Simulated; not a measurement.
## Charge state −1 of F_O in ZrO2 (P2_1/c)

Wanted: the geometry of F_O at charge −1 in ZrO2 (P2_1/c), and the states that it brings. We take a cell of 96 host atoms with 1 O taken out and 1 F put in.

Method: plane-wave PAW DFT, r2SCAN; relaxation and single points of a defect supercell at fixed charge in a uniform background.

## (1) Set-up

The cell holds 96 atoms: 32 Zr, 63 O and 1 F. Cell: a = 10.304 Å, b = 10.454 Å, c = 10.658 Å, α = 90.0°, β = 99.4°, γ = 90.0°. It derives from ZrO2 (space group P2_1/c). Nearest the centre at fractional (0.465, 0.417, 0.578): F24 at 0.00 Å, Zr14 at 2.05 Å, Zr88 at 2.07 Å, Zr1 at 2.16 Å, O10 at 2.55 Å, O77 at 2.58 Å, O23 at 2.80 Å, O11 at 2.80 Å. The cell carries charge −1.

The host's dielectric constants go in as inputs: principal values (4.99, 5.46, 5.48) for the electrons alone, principal values (17.55, 22.75, 24.92) with the ions, computed on the host (DFPT, PBEsol, on the r2SCAN cell), and a cell off the functional's own equilibrium shifts the ionic part.

The cell's shortest repeat is 10.3 Å.

The total moment is held at 2 μB.

## (2) Relaxation, r2SCAN

Each atom starts 0.05 Å or so off its site in a random direction. Forces are taken at one point at (¼, ¼, ¼). The cell holds 1 electron more than the neutral one, with a uniform background that keeps it neutral on the whole. The moment is locked at 2 μB to get this spin state; other moments, where tried, are runs of their own.

Input file qm1_M2.relax/input.yaml:

```yaml
crystal:
  lattice:
    - [10.30448712, 0.0, 0.00352834]
    - [0.0, 10.45403705, 0.0]
    - [-1.74354127, 0.0, 10.51483505]
  atoms:
    - { symbol: Zr, position: [0.36192815, 0.47894413, 0.39512011] }
    - { symbol: Zr, position: [0.36192815, 0.27105587, 0.14512011] }
    - { symbol: Zr, position: [0.13807185, 0.22894413, 0.35487989] }
[... 4 atom lines left out ...]
    - { symbol: O, position: [0.22480158, 0.37868602, 0.23895345] }
    - { symbol: O, position: [0.27519842, 0.12131398, 0.26104655] }
    - { symbol: O, position: [0.22480158, 0.37131398, 0.48895345] }
    - { symbol: O, position: [0.4653976, 0.33315554, 0.32798761] }
[... 1 atom line left out ...]
    - { symbol: Zr, position: [0.36192815, 0.47894413, 0.89512011] }
    - { symbol: Zr, position: [0.36192815, 0.27105587, 0.64512011] }
[... 4 atom lines left out ...]
    - { symbol: O, position: [0.27519842, 0.12868602, 0.51104655] }
    - { symbol: O, position: [0.22480158, 0.37868602, 0.73895345] }
    - { symbol: O, position: [0.27519842, 0.12131398, 0.76104655] }
[... 1 atom line left out ...]
    - { symbol: O, position: [0.4653976, 0.33315554, 0.82798761] }
    - { symbol: F, position: [0.4653976, 0.41684446, 0.57798761] }
    - { symbol: Zr, position: [0.36192815, 0.97894413, 0.39512011] }
[... 1 atom line left out ...]
    - { symbol: Zr, position: [0.13807185, 0.72894413, 0.35487989] }
[... 1 atom line left out ...]
    - { symbol: O, position: [0.0346024, 0.58315554, 0.42201239] }
[... 3 atom lines left out ...]
    - { symbol: O, position: [0.27519842, 0.62131398, 0.26104655] }
[... 4 atom lines left out ...]
    - { symbol: Zr, position: [0.36192815, 0.77105587, 0.64512011] }
[... 1 atom line left out ...]
    - { symbol: Zr, position: [0.13807185, 0.52105587, 0.60487989] }
[... 2 atom lines left out ...]
    - { symbol: O, position: [0.27519842, 0.62868602, 0.51104655] }
[... 1 atom line left out ...]
    - { symbol: O, position: [0.27519842, 0.62131398, 0.76104655] }
[... 3 atom lines left out ...]
    - { symbol: Zr, position: [0.86192815, 0.47894413, 0.39512011] }
[... 1 atom line left out ...]
    - { symbol: Zr, position: [0.63807185, 0.22894413, 0.35487989] }
[... 1 atom line left out ...]
    - { symbol: O, position: [0.5346024, 0.08315554, 0.42201239] }
[... 2 atom lines left out ...]
    - { symbol: O, position: [0.72480158, 0.37868602, 0.23895345] }
[... 1 atom line left out ...]
    - { symbol: O, position: [0.72480158, 0.37131398, 0.48895345] }
[... 2 atom lines left out ...]
    - { symbol: Zr, position: [0.86192815, 0.47894413, 0.89512011] }
    - { symbol: Zr, position: [0.86192815, 0.27105587, 0.64512011] }
    - { symbol: Zr, position: [0.63807185, 0.22894413, 0.85487989] }
    - { symbol: Zr, position: [0.63807185, 0.02105587, 0.60487989] }
    - { symbol: O, position: [0.5346024, 0.08315554, 0.92201239] }
    - { symbol: O, position: [0.5346024, 0.16684446, 0.67201239] }
    - { symbol: O, position: [0.77519842, 0.12868602, 0.51104655] }
    - { symbol: O, position: [0.72480158, 0.37868602, 0.73895345] }
    - { symbol: O, position: [0.77519842, 0.12131398, 0.76104655] }
    - { symbol: O, position: [0.72480158, 0.37131398, 0.98895345] }
[... 4 atom lines left out ...]
    - { symbol: Zr, position: [0.63807185, 0.72894413, 0.35487989] }
[... 1 atom line left out ...]
    - { symbol: O, position: [0.5346024, 0.58315554, 0.42201239] }
[... 9 atom lines left out ...]
    - { symbol: Zr, position: [0.63807185, 0.72894413, 0.85487989] }
    - { symbol: Zr, position: [0.63807185, 0.52105587, 0.60487989] }
    - { symbol: O, position: [0.5346024, 0.58315554, 0.92201239] }
    - { symbol: O, position: [0.5346024, 0.66684446, 0.67201239] }
    - { symbol: O, position: [0.77519842, 0.62868602, 0.51104655] }
[... 1 atom line left out ...]
    - { symbol: O, position: [0.77519842, 0.62131398, 0.76104655] }
[... 2 atom lines left out ...]
    - { symbol: O, position: [0.9653976, 0.91684446, 0.57798761] }
  host:
    repeats: [2, 2, 2]
    atoms:
      - { symbol: Zr, position: [0.7238563, 0.95788826, 0.79024022] }
      - { symbol: Zr, position: [0.7238563, 0.54211174, 0.29024022] }
      # ... 10 more atoms of the perfect host
total_charge: -1
basis:
  ecutwfc: 500
  xc_grid: 2
hamiltonian:
  xc: r2scan
  pseudopotentials: { kind: paw, paw: { folder: soft_1 } }
kpoints:
  mp_grid: { grid: [1, 1, 1], shift: [0.25, 0.25, 0.25] }
magnetization:
  spin_polarized: true
  initial_magnetization: 2
  spin_locking: { lock_magnetization: hard }
scf:
  occupations: { method: fixed }
  max_iter: 80
output:
  forces: true
  charged_corrections:
    epsilon: [[5.41, 0.0, 0.17], [0.0, 5.46, 0.0], [0.17, 0.0, 5.06]]
    static_epsilon: [[24.57, 0.0, 1.56], [0.0, 22.75, 0.0], [1.56, 0.0, 17.9]]
    defect_position: [0.465398, 0.416844, 0.577988]
relax:
  f_tol: 0.02
  max_steps: 80
  random_displacement: { amplitude: 0.05, seed: 4624 }
checkpoint:
  write: "../qm1_M2.relax.run"
  compress: false
  write_wavefunctions: true
  write_every: 100000
```

Run with:

```
dft run input.yaml --threads 4 --pin off --max-ram 15073MiB --backend cpu --events-out ev --progress --plain --runs-dir out
```

Numbers of over 12 decimals in the logs are rounded to 6 here.

Output:

```text
[... repeated set-up lines and file paths are left out, and long positions are rounded to six places ...]
Warning: This run holds its total moment fixed (magnetization.spin_locking.lock_magnetization: hard) and mixes its density by anderson or broyden (scf.mixing.algorithm, typed or taken by auto). [...]
Engine: dft, aarch64-unknown-linux-gnu
Pseudopotentials: kind: paw
Pseudopotential: Zr, paw, valence charge 12, recommended cutoff 500 eV (meta_gga), soft_1/Zr.paw
Pseudopotential: O, paw, valence charge 6, recommended cutoff 500 eV (meta_gga), soft_1/O.paw
Pseudopotential: F, paw, valence charge 7, recommended cutoff 500 eV (meta_gga), soft_1/F.paw
Functional definition: r2SCAN
  parameter k0 = 0.174
  parameter k1 = 0.065
  parameter a1 = 4.9479
  exchange = r2scan_x(k0 = k0, k1 = k1, a1 = a1)
  correlation = r2scan_c
Crystal: 96 atoms, lattice volume = 1132.759 Å³
Basis set: ecut = 500 eV, 28759 PW (Γ), exchange–correlation on 160×160×160 points (8 copies of the dense FFT grid, shifted against one another)
Bands: 482, of which v1, the nominal top of the filled ones, is band 385 counted from 1 (384 counted from 0)
Symmetry: 1 space group operations
k-points: 1
Non-local potential: Zr, projectors of the file, l = 0: 3, l = 1: 2, l = 2: 2, l = 3: 1
Non-local potential: O, projectors of the file, l = 0: 2, l = 1: 2, l = 2: 1
Non-local potential: F, projectors of the file, l = 0: 2, l = 1: 2, l = 2: 1
PAW form: soft (Blöchl's): semilocal exchange-correlation on the pseudo side does not see the compensation charge
PAW frozen core: Zr, regenerated for the run's functional (the file was generated under x = pbe(κ = 0.804, μ = 0.219515), c = pbe(β = 0.066725))
PAW frozen core: O, regenerated for the run's functional (the file was generated under x = pbe(κ = 0.804, μ = 0.219515), c = pbe(β = 0.066725))
PAW frozen core: F, regenerated for the run's functional (the file was generated under x = pbe(κ = 0.804, μ = 0.219515), c = pbe(β = 0.066725))
PAW one-centre angular grid: Zr, 590 points (default); XC on 160 Gauss nodes
PAW one-centre angular grid: O, 302 points (default); XC on 160 Gauss nodes
PAW one-centre angular grid: F, 302 points (default); XC on 160 Gauss nodes
Initial density: superposition of atomic densities (chi_scale 0.1, normalization cell, long waves kept (reshape's long-wave potential 0.21 eV rms))
Starting moments: Σ|m| = 2 μB on 96 of 96 sites
Initial wavefunctions: pseudopotential atomic-orbital guess
Functional: x = r2scan, c = r2scan; τ floored in thin density (d = 2e-4 eV/Å³)
SCF iter   1: F=—  HF=-171050.039811 eV  |F-HF|=—  |Δ(HF+E_count)|=         —  Δρ=3.81e-2 (↑3.69e-2 ↓3.81e-2)  dr2=7.95e1  dr2_τ=2.23e0  dr2_m=4.13e-2  M=2.000 μB ∫|m|=2.019 μB  β_m=1.20  ethr=3.10e-3  ⟨swp⟩=4.0  Hψ=2886  notcnv=0  defer=176
preconditioner: auto → Resta (q_TF=auto, 2.558 Å⁻¹)  ε∞=5.1  [insulator: Δε(μ)=0.155 eV  Ē_g=12.346 eV  n_scr=316 (ndim 8)  ℏωp=25.0 eV  f_vac=0.000  ε∞_Penn≈5.1]
spin=Collinear: Resta preconditioning applied to the charge; magnetization (m = ρ↑ − ρ↓) channel mixes plain (no charge-response kernel on spin).
SCF iter   2: F=—  HF=-171045.121770 eV  |F-HF|=—  |Δ(HF+E_count)|=    4.92e0  Δρ=2.18e-2 (↑2.18e-2 ↓2.18e-2)  dr2=2.64e1  dr2_τ=3.03e-1  dr2_m=2.21e-3  M=2.000 μB ∫|m|=2.094 μB  β_m=1.20  ethr=3.10e-3  ⟨swp⟩=2.0  Hψ=1652  notcnv=0  defer=181  κ⁻¹=1.0e0(r=1)
SCF iter   3: F=—  HF=-171046.160799 eV  |F-HF|=—  |Δ(HF+E_count)|=    1.04e0  Δρ=1.45e-2 (↑1.45e-2 ↓1.42e-2)  dr2=8.96e0  dr2_τ=1.25e-1  dr2_m=3.27e-2  M=2.000 μB ∫|m|=2.158 μB  β_m=1.20  ethr=3.10e-3  ⟨swp⟩=3.0  Hψ=1437  notcnv=0  defer=184  κ⁻¹=1.3e-1(r=2)
SCF iter   4: F=—  HF=-171046.890583 eV  |F-HF|=—  |Δ(HF+E_count)|=   7.30e-1  Δρ=9.90e-3 (↑9.90e-3 ↓8.46e-3)  dr2=4.30e0  dr2_τ=4.67e-2  dr2_m=4.96e-2  M=2.000 μB ∫|m|=2.167 μB  β_m=1.20  ethr=1.16e-3  ⟨swp⟩=3.5  Hψ=2092  notcnv=0  defer=187  κ⁻¹=2.4e-2(r=3)
SCF iter   5: F=—  HF=-171046.683143 eV  |F-HF|=—  |Δ(HF+E_count)|=   2.07e-1  Δρ=6.60e-3 (↑6.38e-3 ↓6.60e-3)  dr2=1.98e0  dr2_τ=2.38e-2  dr2_m=1.73e-2  M=2.000 μB ∫|m|=2.119 μB  β_m=1.20  ethr=5.59e-4  ⟨swp⟩=3.0  Hψ=1647  notcnv=0  defer=190  κ⁻¹=2.4e-2(r=4)
SCF iter   6: F=—  HF=-171046.800117 eV  |F-HF|=—  |Δ(HF+E_count)|=   1.17e-1  Δρ=6.76e-3 (↑6.76e-3 ↓2.75e-3)  dr2=2.14e0  dr2_τ=2.68e-2  dr2_m=1.20e-1  M=2.000 μB ∫|m|=2.153 μB  β_m=1.20  ethr=2.57e-4  ⟨swp⟩=3.5  Hψ=1697  notcnv=0  defer=188  κ⁻¹=4.1e-3(r=5)
SCF iter   7: F=—  HF=-171046.795139 eV  |F-HF|=—  |Δ(HF+E_count)|=   4.98e-3  Δρ=5.26e-3 (↑5.26e-3 ↓2.39e-3)  dr2=1.54e0  dr2_τ=1.49e-2  dr2_m=5.41e-2  M=2.000 μB ∫|m|=2.136 μB  β_m=1.20  ethr=2.57e-4  ⟨swp⟩=2.0  Hψ=1365  notcnv=0  defer=190  κ⁻¹=5.9e-4(r=6)
SCF iter   8: F=—  HF=-171046.789967 eV  |F-HF|=—  |Δ(HF+E_count)|=   5.17e-3  Δρ=6.33e-3 (↑6.33e-3 ↓1.59e-3)  dr2=1.52e0  dr2_τ=2.75e-2  dr2_m=1.16e-1  M=2.000 μB ∫|m|=2.170 μB  β_m=1.20  ethr=1.99e-4  ⟨swp⟩=5.0  Hψ=2094  notcnv=0  defer=190  κ⁻¹=3.9e-4(r=7)
SCF iter   9: F=—  HF=-171046.745077 eV  |F-HF|=—  |Δ(HF+E_count)|=   4.49e-2  Δρ=2.22e-3 (↑2.22e-3 ↓1.11e-3)  dr2=2.19e-1  dr2_τ=2.94e-3  dr2_m=9.07e-3  M=2.000 μB ∫|m|=2.147 μB  β_m=1.20  ethr=1.98e-4  ⟨swp⟩=3.5  Hψ=1540  notcnv=0  defer=189  κ⁻¹=3.8e-4(r=8)
SCF iter  10: F=—  HF=-171046.738483 eV  |F-HF|=—  |Δ(HF+E_count)|=   6.59e-3  Δρ=1.52e-3 (↑1.52e-3 ↓1.03e-3)  dr2=9.00e-2  dr2_τ=1.24e-3  dr2_m=2.72e-3  M=2.000 μB ∫|m|=2.146 μB  β_m=1.20  ethr=2.84e-5  ⟨swp⟩=3.0  Hψ=1304  notcnv=0  defer=190  κ⁻¹=1.9e-4(r=8)
SCF iter  11: F=—  HF=-171046.748639 eV  |F-HF|=—  |Δ(HF+E_count)|=   1.02e-2  Δρ=9.42e-4 (↑9.42e-4 ↓6.11e-4)  dr2=3.56e-2  dr2_τ=5.39e-4  dr2_m=1.29e-3  M=2.000 μB ∫|m|=2.152 μB  β_m=1.20  ethr=1.17e-5  ⟨swp⟩=5.5  Hψ=1574  notcnv=0  defer=190  κ⁻¹=6.7e-5(r=8)
SCF iter  12: F=—  HF=-171046.749474 eV  |F-HF|=—  |Δ(HF+E_count)|=   8.35e-4  Δρ=6.99e-4 (↑6.99e-4 ↓4.49e-4)  dr2=1.89e-2  dr2_τ=2.57e-4  dr2_m=7.81e-4  M=2.000 μB ∫|m|=2.150 μB  β_m=1.20  ethr=4.62e-6  ⟨swp⟩=3.5  Hψ=1536  notcnv=0  defer=190  κ⁻¹=6.0e-5(r=8)
SCF iter  13: F=—  HF=-171046.750083 eV  |F-HF|=—  |Δ(HF+E_count)|=   6.09e-4  Δρ=2.67e-4 (↑2.67e-4 ↓1.78e-4)  dr2=3.22e-3  dr2_τ=6.44e-5  dr2_m=2.08e-4  M=2.000 μB ∫|m|=2.147 μB  β_m=1.20  ethr=2.45e-6  ⟨swp⟩=3.5  Hψ=1517  notcnv=0  defer=190  κ⁻¹=4.1e-5(r=8)
SCF iter  14: F=—  HF=-171046.748669 eV  |F-HF|=—  |Δ(HF+E_count)|=   1.41e-3  Δρ=1.94e-4 (↑1.94e-4 ↓1.07e-4)  dr2=1.03e-3  dr2_τ=2.00e-5  dr2_m=8.11e-5  M=2.000 μB ∫|m|=2.146 μB  β_m=1.20  ethr=4.18e-7  ⟨swp⟩=2.5  Hψ=1527  notcnv=0  defer=190  κ⁻¹=3.0e-5(r=8)
[...]
SCF iter   3: F=—  HF=-171049.761459 eV  |F-HF|=—  |Δ(HF+E_count)|=   5.20e-5  Δρ=6.83e-5 (↑6.76e-5 ↓6.83e-5)  dr2=1.51e-4  dr2_τ=3.22e-6  dr2_m=6.04e-7  M=2.000 μB ∫|m|=2.201 μB  β_m=1.20  ethr=6.25e-8  ⟨swp⟩=2.0  Hψ=1113  notcnv=0  defer=176  κ⁻¹=2.5e-2(r=2)
SCF iter   4: F=—  HF=-171049.761489 eV  |F-HF|=—  |Δ(HF+E_count)|=   3.06e-5  Δρ=2.98e-5 (↑2.98e-5 ↓2.70e-5)  dr2=4.60e-5  dr2_τ=4.60e-7  dr2_m=2.54e-7  M=2.000 μB ∫|m|=2.201 μB  β_m=1.20  ethr=1.96e-8  ⟨swp⟩=2.5  Hψ=1558  notcnv=0  defer=176  κ⁻¹=8.3e-4(r=3)
SCF iter   5: F=—  HF=-171049.759666 eV  |F-HF|=—  |Δ(HF+E_count)|=   1.82e-3  Δρ=2.11e-5 (↑1.98e-5 ↓2.11e-5)  dr2=1.70e-5  dr2_τ=2.88e-7  dr2_m=9.49e-8  M=2.000 μB ∫|m|=2.201 μB  β_m=1.20  ethr=5.98e-9  ⟨swp⟩=2.0  Hψ=1175  notcnv=0  defer=176  κ⁻¹=7.3e-4(r=4)
SCF iter   6: F=—  HF=-171049.759670 eV  |F-HF|=—  |Δ(HF+E_count)|=   3.82e-6  Δρ=8.32e-6 (↑8.32e-6 ↓7.18e-6)  dr2=2.72e-6  dr2_τ=4.37e-8  dr2_m=7.27e-8  M=2.000 μB ∫|m|=2.201 μB  β_m=1.20  ethr=2.21e-9  ⟨swp⟩=2.5  Hψ=1560  notcnv=0  defer=176  κ⁻¹=6.7e-5(r=5)
SCF iter   7: F=—  HF=-171049.759670 eV  |F-HF|=—  |Δ(HF+E_count)|=   2.79e-7  Δρ=5.66e-6 (↑5.66e-6 ↓5.57e-6)  dr2=9.94e-7  dr2_τ=1.70e-8  dr2_m=4.58e-9  M=2.000 μB ∫|m|=2.201 μB  β_m=1.20  ethr=3.53e-10  ⟨swp⟩=2.5  Hψ=1751  notcnv=0  defer=176  κ⁻¹=3.9e-5(r=6)
SCF iter   8: F=—  HF=-171049.759670 eV  |F-HF|=—  |Δ(HF+E_count)|=   3.18e-7  Δρ=2.07e-6 (↑2.07e-6 ↓1.93e-6)  dr2=1.32e-7  dr2_τ=2.70e-9  dr2_m=3.66e-9  M=2.000 μB ∫|m|=2.201 μB  β_m=1.20  ethr=1.29e-10  ⟨swp⟩=2.0  Hψ=1558  notcnv=0  defer=176  κ⁻¹=6.1e-6(r=7)
SCF iter   9: F=-171049.759670 eV  HF=-171049.759670 eV  |F-HF|=1.33e-8  |Δ(HF+E_count)|=   3.65e-8  Δρ=1.18e-6 (↑1.18e-6 ↓1.18e-6)  dr2=5.28e-8  dr2_τ=9.23e-10  dr2_m=2.33e-10  M=2.000 μB ∫|m|=2.201 μB  ethr=1.30e-11  ⟨swp⟩=3.0  Hψ=2483  notcnv=0
SCF 7 converged in 9 iterations: F = -171049.759670 eV  dr2 = 5.28e-8
relax step   7: F+E_penalty+E_count = -171049.75967031 eV  Δ(F+E_penalty+E_count) = -2.712e-4 eV  max|allowed force component| = 9.109e-3 eV/Å  Δτ_max = 0.0071 Å  (9 SCF iters, accepted)
NSCF: frozen V_eff on 1 k-points
the band table was solved once a step of the walk had ended and its energy, with any forces and stress, was formed, with the checks that follow a solve (4017 applications of the Hamiltonian). They found nothing against the state; [...]
iter 1 solved again at ethr=6.84e-12 eV; its pass at ethr=3.10e-3 eV (dr2=5.27e-8 eV) is discarded
SCF iter   1: F=—  HF=-171049.759670 eV  |F-HF|=—  |Δ(HF+E_count)|=         —  Δρ=1.18e-6 (↑1.18e-6 ↓1.18e-6)  dr2=5.28e-8  dr2_τ=9.23e-10  dr2_m=2.33e-10  M=2.000 μB ∫|m|=2.201 μB  β_m=1.20  ethr=6.84e-12  ⟨swp⟩=1.0  Hψ=2678  notcnv=0
SCF iter   2: F=-171049.759670 eV  HF=-171049.759670 eV  |F-HF|=1.14e-8  |Δ(HF+E_count)|=   1.01e-8  Δρ=9.00e-7 (↑8.96e-7 ↓9.00e-7)  dr2=3.06e-8  dr2_τ=5.02e-10  dr2_m=2.15e-11  M=2.000 μB ∫|m|=2.201 μB  ethr=6.84e-12  ⟨swp⟩=2.0  Hψ=1742  notcnv=0
SCF 8 converged in 2 iterations: F = -171049.759670 eV  dr2 = 3.06e-8
NSCF: frozen V_eff on 1 k-points
the band table was solved once a step of the walk had ended and its energy, with any forces and stress, was formed, with the checks that follow a solve (2700 applications of the Hamiltonian). They found nothing against the state; [...]
SCF converged after 2 iterations
Stability not checked: this state was not tested for a lower state beside it, because the mixer in use, unlike msr1, does not test its closes by its own steps (another_mixer; see scf.mixing.algorithm and scf.lower_state_search)
Magnetization: 2.0000 μB (386.0000 up, 384.0000 down)
Absolute magnetization: 2.2118 μB (∫|ρ↑−ρ↓|, with the PAW one-centre terms)
Spin contamination: 0.0015 ħ² per cell (⟨S²⟩ above its minimum at these occupations)
Per-site moments (μB) at R_I (Å): [(0.026387, 0.848137), (0.020100, 0.848950), (0.023452, 0.848452), [... 93 left out ...]
Free energy (F): -171049.759670 eV
Harris-Foulkes:  -171049.759670 eV  (|F-HF|=1.14e-8)
Internal energy: -171049.759670 eV  (E = F + TS)
E sigma→0 (E₀):  -171049.759670 eV
Fermi energy:    14.310567 (↑ 14.310567, ↓ 9.906587) eV
--- Per-component energies (eV) ---
  E_band       = -3643.235118
  E_kinetic    = 21094.395734
  E_local      = -40113.394689  (includes V_loc(G=0)·N_el)
  E_nonlocal   = 5641.210683
  E_hartree    = 14007.705435
  E_xc         = -9401.437550
  E_vxc        = -13137.297337  (∫ρ·V_xc dr)
  E_paw        = -105966.747483  (= ΣΔE_a)
  E_vpaw       = -5946.873550  (= ΣTr[D̂ρ^β])
  E_aug_tail   = 0.016993  (compensation charges beyond the density's cutoff)
  E_vtau       = 803.295768  (kinetic-family band-sum trace: ∫τ·v_τ [+ j·A + Jᵃ·Aᵃ] dr)
  E_ewald      = -56304.193371
  E_core_change = -7.315421  (= ΣΔE_core)
  E_smearing   = -0.000000  (= −TS)
  E_closure    = -0.000000  (closes the sum)
  E_deformation_potential = -20.122878  (in the stress; not in F)
  Σ components = -171049.759670   (vs F -171049.759670, Δ=0.00e0)
--- Forces (eV/Å), atoms counted from 1 ---
  atom   1  Zr    -0.00438121     0.00243201     0.00356573
  atom   2  Zr    -0.00077464    -0.00465363     0.00462348
  [... 7 atoms left out ...]
  atom  10  O      0.00694052     0.00440585    -0.00372770
  atom  11  O      0.00063866     0.00127249     0.00168885
  [... 2 atoms left out ...]
  atom  14  Zr    -0.00769600    -0.00671890     0.00173773
  [... 8 atoms left out ...]
  atom  23  O     -0.00852995     0.00034779     0.00435165
  atom  24  F      0.00476772     0.00883856    -0.00578642
  [... 41 atoms left out ...]
  atom  66  O     -0.00846777     0.00260678     0.00253346
  [... 10 atoms left out ...]
  atom  77  O     -0.00390899     0.00182239    -0.00520009
  [... 10 atoms left out ...]
  atom  88  Zr    -0.00165277    -0.00015992     0.00910277
  [... 1 atom left out ...]
  atom  90  O     -0.00636015    -0.00180705    -0.00383886
  [... 6 atoms left out ...]
  max |Σ_I F_I| component: 1.38e-3 eV/Å
--- Charged-cell corrections in eV (Makov–Payne, q = -1.000 e, ε = [[24.570, 0.000, 1.560], [0.000, 22.750, 0.000], [1.560, 0.000, 17.900]]) ---
  F (periodic)     = -171049.759670  (uncorrected; the corrections below are reported, never added to it)
  E_corr1          = +0.090423  (monopole, q²α_M/2ε̄L, of the cell on which ε is isotropic)
  F Makov-Payne    = -171049.669247  (F + E_corr1; no measured alignment; for a localised charge, not one spread in a band: unchecked)
  no potential alignment in this run, which stands beside a crystal: run the host's input off dft write-host-input, and read the two finished runs by dft place-levels (neither reads a slab, a wire or a sheet, whose cell leaves a vacuum)
--- Band table (eV) ---
  k-point 0 ↑: bands = ["-39.1380", "-39.0794", "-39.0373", "-38.9549", [... 474 left out ...] "17.4996", "17.5414", "17.5718", "17.6041"]
  k-point 0 ↓: bands = ["-39.0750", "-39.0369", "-38.9663", "-38.9184", [... 474 left out ...] "17.5328", "17.5758", "17.6060", "17.6343"]
--- Relaxed structure (7 steps of the walk, 7 accepted, 0 SCFs on fresh bases) ---
  F+E_penalty+E_count = -171049.75967031 eV   max|allowed force component| = 9.109e-3 eV/Å
  atoms:
    - { symbol: Zr, position: [0.357821, 0.483595, 0.388438] }
    - { symbol: Zr, position: [0.360780, 0.270806, 0.145448] }
    [... 7 atoms left out ...]
    - { symbol: O, position: [0.234643, 0.370837, 0.491610] }
    - { symbol: O, position: [0.463700, 0.333289, 0.332479] }
    [... 2 atoms left out ...]
    - { symbol: Zr, position: [0.354608, 0.262405, 0.650254] }
    [... 8 atoms left out ...]
    - { symbol: O, position: [0.464017, 0.334406, 0.825230] }
    - { symbol: F, position: [0.469400, 0.417376, 0.582942] }
    [... 41 atoms left out ...]
    - { symbol: O, position: [0.533615, 0.170948, 0.668550] }
    [... 10 atoms left out ...]
    - { symbol: O, position: [0.535667, 0.580860, 0.425777] }
    [... 10 atoms left out ...]
    - { symbol: Zr, position: [0.650497, 0.527839, 0.606154] }
    [... 1 atom left out ...]
    - { symbol: O, position: [0.535188, 0.664364, 0.672710] }
    [... 6 atoms left out ...]
```

Run time: 17 min. Hardware: 4 threads of Arm Neoverse V2, shared host; peak memory 7.7 GiB; 67 min of CPU time.

[end of part 1 of 2]

[Logs are printed without paths, hosts, clocks, repeated set-up lines and the standing remarks that a program may print on its own settings, such as how far it seeks lower states.]

[Hosts, paths, dates, database ids (printed as entryN), source tags and the programs' standing remarks are cut or masked in the printed files.]

[A defect's name tells the site on which it was built; relaxed atoms can leave that site.]

[For some hosts the program warned that the k-mesh of the response run may be too coarse for force constants and the static dielectric constant; such warnings are not shown here.]
